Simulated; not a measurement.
# Charge state +1 of Ge_Al in AlH3 (Fd-3m), part 2 of 2

How does the lattice of AlH3 (Fd-3m) respond to Ge_Al at charge +1, and which states lie at the filling edge? The model is a cell of 128 host atoms with 1 Al taken out and 1 Ge put in.

Plane-wave PAW DFT, LDA; relaxation and single points of a defect supercell at fixed charge in a uniform background.

So far: The starting structure; Geometry, LDA.

## (3) Levels and charges at this geometry

Level of this step: plane-wave PAW DFT, LDA; single point of a charged defect supercell on the structure relaxed with LDA.

This run also reports how far each state near the gap is spread.

The input, qp1.point/input.yaml:

```yaml
crystal:
  checkpoint: "../qp1.relax.run"
  host: checkpoint
total_charge: 1
basis:
  ecutwfc: 420
  xc_grid: 2
hamiltonian:
  xc: lda
kpoints:
  mp_grid: { grid: [1, 1, 1] }
scf:
  occupations: { method: fixed }
  max_iter: 60
output:
  forces: true
  eigenvalues: true
  charged_corrections:
    epsilon: 3.71
    static_epsilon: 7.72
    defect_position: [0.5625, 0.3125, 0.3125]
  eigenstates: { localisation: true }
  populations: true
  band_densities: [{ bands: [v1, v1] }, { bands: [c1, c1] }]
  write_density: true
  write_potential: true
  volumetric_format: npy
checkpoint:
  write: "../qp1.point.run"
  compress: false
  write_wavefunctions: false
  write_every: 100000
```

Command:

```bash
dft run input.yaml --threads 2 --pin off --max-ram 3768MiB --backend cpu --events-out ev --progress --plain --runs-dir out
```

Numbers of over 12 decimals in the logs are rounded to 6 here.

Log:

```text
[...]
crystal.checkpoint: the structure is that of <dir>, a `relax` run, at its step 5: its result, under lda at a charge of 1 e; 128 atoms read, 0 with a starting moment; no density is read with it (checkpoint.read); crystal.structure_sha256 for this input is
[...]
Crystal: 128 atoms, lattice volume = 1433.417 Å³
Basis set: ecut = 420 eV, 27941 PW (Γ), exchange–correlation on 180×180×180 points (8 copies of the dense FFT grid, shifted against one another)
Bands: 229, of which v1, the nominal top of the filled ones, is band 101 counted from 1 (100 counted from 0)
Symmetry: 1 space group operations
[...]
k-points: 1
[...]
SCF iter   1: F=—  HF=-21613.782765 eV  |F-HF|=—  |Δ(HF+E_count)|=         —  Δρ=1.17e-2  dr2=1.57e0  ethr=1.77e-3  ⟨swp⟩=5.0  Hψ=824  notcnv=0  defer=122
[...]
SCF iter   8: F=-21613.217166 eV  HF=-21613.217166 eV  |F-HF|=1.67e-8  |Δ(HF+E_count)|=   1.45e-8  Δρ=6.71e-7  dr2=1.92e-8  ethr=4.95e-11  ⟨swp⟩=30.0  Hψ=2645  notcnv=0
SCF 1 converged in 8 iterations: F = -21613.217166 eV  dr2 = 1.92e-8
[...]
SCF converged after 8 iterations
Free energy (F): -21613.217166 eV
[...]
Internal energy: -21613.217166 eV  (E = F + TS)
E sigma→0 (E₀):  -21613.217166 eV
Fermi energy:    -0.008786 eV
[...]
--- Forces (eV/Å), atoms counted from 1 ---
  atom   1  Al    -0.00038010    -0.00177494     0.00354798
  atom   2  Al    -0.01058403     0.00505546    -0.00542770
  [... 8 atoms left out ...]
  atom  11  H     -0.00183476     0.00108711    -0.00369381
  [... 1 atom left out ...]
  atom  13  H     -0.00079512    -0.00220733     0.00023547
  [... 2 atoms left out ...]
  atom  16  H      0.00301344     0.00034119     0.00030642
  [... 48 atoms left out ...]
  atom  65  Ge    -0.00041731    -0.00013201    -0.00120637
  atom  66  Al     0.00338849    -0.00166626     0.00112258
  [... 1 atom left out ...]
  atom  68  Al    -0.00095906    -0.00301996    -0.00226972
  atom  69  H      0.00195511    -0.00442094     0.00159129
  atom  70  H      0.00156820    -0.00215231     0.00126698
  atom  71  H      0.00116024     0.00337530    -0.00160391
  [... 2 atoms left out ...]
  atom  74  H     -0.00232858    -0.00176578     0.00081554
  [... 54 atoms left out ...]
  max |Σ_I F_I| component: 1.73e-6 eV/Å
--- Charged-cell corrections in eV (Makov–Payne, q = +1.000 e, ε = 3.710 of the electrons, 7.720 with the ions) ---
[...]
E_corr1          = +0.497122  (monopole, q²α_M/2εL)
  F Makov-Payne    = n/a  (the rows are of the electrons' constant alone; dft place-levels tells what screens the charge)
[...]
--- Band table (eV) ---
[...]
--- Löwdin populations: 128 sites ---
  site symbol       q [e]
     0     Al      2.3258
     1     Al      2.3279
  [... 8 atoms left out ...]
    10      H      1.1206
  [... 1 atom left out ...]
    12      H      1.1205
  [... 2 atoms left out ...]
    15      H      1.1203
  [... 48 atoms left out ...]
    64     Ge     13.4353
    65     Al      2.3317
  [... 1 atom left out ...]
    67     Al      2.3319
    68      H      1.1207
    69      H      1.1956
    70      H      1.1205
  [... 2 atoms left out ...]
    73      H      1.1206
  [... 54 atoms left out ...]
  spilling = 0.012728 (of n_electrons = 202.000000)
--- Band densities, each state counted as filled ---
  window                                       electrons  max residual (eV)  cut levels
  bands: [v1, v1]                               2.000000             3.2e-9           1
  bands: [c1, c1]                               2.000000             1.9e-4           0
```

Wall time 25 s (2 threads of Arm Neoverse V2, shared host); peak memory 1.3 GiB; 48 s of CPU time.

In the SCF lines HF is the Harris–Foulkes energy and dr2 the Hartree energy of the density residual, in eV; the loop may stop once dr2 is under the threshold and the program's other checks hold. Hψ counts applications of the Hamiltonian.

States next to the filling edge at the first k-point, on the run's own zero (eigenstates.tsv). The participation number counts the atoms that a state is spread over, of 128; bands count from 0.

```csv
spin,band,energy (eV),occupation,participation,largest share on,share
both,95,-1.334,2.00,45.0,H126,0.06
both,96,-1.333,2.00,45.1,H127,0.05
both,97,-1.318,2.00,41.2,H53,0.07
both,98,-1.318,2.00,41.2,H125,0.08
both,99,-0.009,2.00,74.7,H57,0.02
both,100,-0.009,2.00,74.7,H56,0.02
both,101,1.790,0.00,30.8,Ge65,0.11
both,102,2.651,0.00,67.5,Al34,0.04
both,103,2.651,0.00,67.5,Al4,0.04
both,104,2.860,0.00,74.0,Al114,0.02
both,105,2.862,0.00,80.7,Al17,0.04
```

Under LDA at the zone centre alone, the highest filled state is spread over 75 of 128 atoms, and the lowest empty one, 1.80 eV above it, is spread over 31 of 128 atoms.

Löwdin populations of the atoms near the centre, and their excess over far atoms of the same element, which can also hold differences between inequivalent host sites (the log counts sites from 0):

```csv
atom,distance from the centre (Å),electrons,excess
Ge65,0.00,13.435,-
H69,1.66,1.121,-0.070
H16,1.66,1.120,-0.071
H71,1.66,1.121,-0.071
H74,1.66,1.121,-0.070
H13,1.66,1.121,-0.071
H11,1.66,1.121,-0.070
H70,3.23,1.196,0.004
```

Smooth density of the highest filled band in the ac plane at fractional y = 0.313, through the centre, with atoms of Al and H and Ge within 0.45 Å of it.

Values in units of 1e-3 Å⁻³, 13 rows by 16 columns, each cell a mean:
```
2.1 0.5 0.6 2.7 9.1 2.0 2.4 9.1 2.5 0.6 0.8 2.6 8.8 2.0 1.6 6.5
1.2 1.7 7.0 3.1 1.9 1.2 0.4 1.4 1.7 1.8 8.0 3.7 1.7 1.0 0.4 1.0
1.7 0.5 2.7 3.0 0.6 0.4 3.6 6.9 1.7 0.5 2.7 3.2 0.7 0.4 3.2 6.4
2.3 1.3 2.8 0.5 0.9 3.9 1.9 5.1 2.6 1.7 4.2 0.8 1.0 4.3 1.8 4.2
0.2 0.6 5.2 3.6 0.9 6.7 5.2 0.5 0.2 0.7 6.8 5.2 1.0 6.6 5.2 0.5
0.0 0.0 0.4 1.2 0.6 0.7 1.5 0.5 0.0 0.0 0.4 1.4 0.7 0.7 1.3 0.4
0.9 0.1 0.2 2.6 6.2 1.1 3.4 6.8 1.1 0.1 0.3 3.2 6.3 1.0 3.2 5.7
2.8 1.2 3.1 1.5 5.3 2.0 0.7 5.8 2.8 1.4 3.7 1.9 5.8 2.0 0.7 4.9
0.7 0.8 5.1 3.7 0.7 0.5 1.8 2.2 2.2 3.5 7.9 5.2 0.9 0.5 1.2 1.4
2.2 1.0 1.2 0.5 0.6 1.5 2.8 9.7 2.9 1.9 1.1 0.9 0.6 1.3 2.3 6.7
1.0 1.4 7.3 2.9 1.0 7.4 3.9 1.2 1.1 1.6 8.8 3.3 1.1 7.1 3.2 1.1
0.0 0.1 1.9 3.1 0.7 2.4 3.1 0.4 0.0 0.2 2.3 3.4 0.8 2.6 2.7 0.4
0.2 0.0 0.2 1.9 2.3 0.5 2.4 2.0 0.2 0.0 0.2 1.9 2.5 0.4 1.8 1.6
```
Columns run along a (12.7 Å), rows up along c (12.7 Å). Atoms in or near the plane, at fractional coordinates: Al at (0.06, 0.31), Al at (0.31, 0.06), Al at (0.31, 0.31), H at (0.35, 0.15), H at (0.15, 0.15), H at (0.15, 0.35), H at (0.28, 0.47), H at (0.47, 0.47), H at (0.47, 0.28), Al at (0.06, 0.81), Al at (0.31, 0.57), Al at (0.31, 0.81), H at (0.35, 0.65), H at (0.15, 0.65) and more.

Smooth density of the lowest empty band in the ac plane at fractional y = 0.313, through the centre, with atoms of Al and H and Ge within 0.45 Å of it.

Values in units of 1e-2 Å⁻³, 13 rows by 16 columns, each cell a mean:
```
 0.2  0.0  0.0  0.0  0.0  0.0  0.0  0.0  0.0  0.0  0.0  0.0  0.2  0.1  0.0  0.1
 0.5  0.4  0.0  0.1  0.1  0.0  0.0  0.0  0.0  0.0  0.0  0.1  0.3  0.5  0.1  0.2
 0.3  0.3  0.1  0.2  0.3  0.1  0.0  0.0  0.0  0.0  0.0  0.0  0.0  0.1  0.3  0.1
 0.2  0.5  0.3  0.0  0.4  0.5  0.1  0.0  0.0  0.0  0.0  0.0  0.0  0.0  0.1  0.0
 0.0  0.1  0.1  0.0  0.1  0.1  0.1  0.0  0.0  0.0  0.0  0.0  0.0  0.0  0.0  0.0
 0.0  0.0  0.1  0.3  0.1  0.6  2.0  0.7  0.2  0.1  0.0  0.1  0.2  0.1  0.1  0.0
 0.0  0.0  0.1  0.5  0.4  0.7  3.5  2.4  0.3  0.2  0.3  0.1  0.4  0.5  0.3  0.0
 0.3  0.3  0.1  0.3  0.4  0.1  0.4  0.8  2.2  0.8  1.4  1.9  0.4  0.2  0.1  0.0
 0.3  0.5  0.3  0.1  0.1  0.7  1.5  1.8  3.3 -0.3  1.7  3.5  1.5  0.1  0.0  0.2
 0.5  0.4  0.2  0.0  0.1  0.6  3.7  2.1  3.3  3.7  3.5  0.4  0.7  0.1  0.1  0.1
 0.1  0.2  0.1  0.1  0.4  0.2  0.7  1.1  0.3  0.5  0.9  1.2  0.4  0.3  0.5  0.1
 0.0  0.0  0.0  0.2  0.3  0.4  0.1  0.1  0.2  0.2  1.3  3.8  1.6  0.2  0.5  0.2
 0.0  0.0  0.0  0.0  0.1  0.1  0.1  0.0  0.0  0.1  0.2  0.8  0.7  0.1  0.1  0.1
```
Columns run along a (12.7 Å), rows up along c (12.7 Å). Atoms in or near the plane, at fractional coordinates: Al at (0.06, 0.31), Al at (0.31, 0.06), Al at (0.31, 0.31), H at (0.35, 0.15), H at (0.15, 0.15), H at (0.15, 0.35), H at (0.28, 0.47), H at (0.47, 0.47), H at (0.47, 0.28), Al at (0.06, 0.81), Al at (0.31, 0.57), Al at (0.31, 0.81), H at (0.35, 0.65), H at (0.15, 0.65) and more.

Valence density in the ac plane at fractional y = 0.313, through the centre, with atoms of Al and H and Ge within 0.45 Å of it. It is the smooth field of the valence electrons, not physical close to the nuclei.

Values in e/Å³, 13 rows by 16 columns, each cell a mean:
```
 0  0  0  0  1  0  0  1  0  0  0  0  1  0  0  1
 0  0  0  0  0  0  0  0  0  0  0  0  0  0  0  0
 0  0  0  0  0  0  0  0  0  0  0  0  0  0  0  0
 0  0  0  0  0  0  0  0  0  0  0  0  0  0  0  0
 0  0  0  0  0  0  0  0  0  0  0  0  0  0  0  0
 0  0  0  0  0  0  0  0  0  0  0  0  0  0  0  0
 0  0  0  0  0  0  0  0  0  0  0  0  0  0  0  0
 0  0  0  0  0  0  0  0  0  0  0  0  0  0  0  0
 0  0  0  0  0  0  0  0  8 11  1  0  0  0  0  0
 0  0  0  0  0  0  0  1  1  6  1  0  0  0  0  1
 0  0  1  0  0  1  0  0  0  0  1  0  0  1  0  0
 0  0  0  0  0  0  0  0  0  0  0  0  0  0  0  0
 0  0  0  0  0  0  0  0  0  0  0  0  0  0  0  0
```
Columns run along a (12.7 Å), rows up along c (12.7 Å). Atoms in or near the plane, at fractional coordinates: Al at (0.06, 0.31), Al at (0.31, 0.06), Al at (0.31, 0.31), H at (0.35, 0.15), H at (0.15, 0.15), H at (0.15, 0.35), H at (0.28, 0.47), H at (0.47, 0.47), H at (0.47, 0.28), Al at (0.06, 0.81), Al at (0.31, 0.57), Al at (0.31, 0.81), H at (0.35, 0.65), H at (0.15, 0.65) and more.

From the caveats of place-levels on the LDA run of this state at the zone centre alone, each cut to its opening words:

- charge +1: how wide its charge is, is not read beside other atoms or cores, and a band state would take no correction
- charge +1: its only k-point is the zone centre, where a defect's energies can be off by tenths of an eV or more

## (4) Outcome

```
charge                                                                 : +1
total moment                                                           : none, the run has no spin polarisation
energy gained in the first finished relaxation of this state as set up : 0.80 eV, from the randomly displaced start
largest displacement from the ideal sites                              : 0.07 Å
neighbours of Ge65                                                     : H 1.66, H 1.66, H 1.66, H 1.66, H 1.66, H 1.66 Å
correction by place-levels, image charge and alignment (LDA)           : 0.26 eV
move of Ge65 off its site                                              : 0.00 Å
highest filled state at the first k-point                              : spread over 75 of 128 atoms
lowest empty state at the first k-point                                : 1.80 eV above it, spread over 31 of 128 atoms
```

What this shows: At charge +1 the cell relaxes by 0.80 eV from its start (a figure that depends in part on that start) in its first finished relaxation; after the last one (LDA) atoms stand up to 0.07 Å from the ideal sites; at the first k-point the highest filled state is spread over 75 of 128 atoms and the lowest empty one lies 1.80 eV above it. place-levels (LDA) holds charge +1 at 0 μB, and puts (+1/0) at 1.52 eV above the valence top, with a gap of 2.85 eV. The energy fell by 0.800 eV from the randomly displaced start; against the sites as typed, Al67 ends farthest off, by 0.07 Å, once the mean shift is taken out. Limits: sampling at the zone centre alone can move energies of charged and open-shell states by tenths of an eV or more in cells of this size; LDA makes the gap too small and tends to spread out bound carriers.

[Logs are printed without paths, hosts, clocks, repeated set-up lines and the standing remarks that a program may print on its own settings, such as how far it seeks lower states.]

[Hosts, paths, dates, database ids (printed as entryN), source tags and the programs' standing remarks are cut or masked in the printed files.]

[A defect's name tells the site on which it was built; relaxed atoms can leave that site.]

[For some hosts the program warned that the k-mesh of the response run may be too coarse for force constants and the static dielectric constant; such warnings are not shown here.]
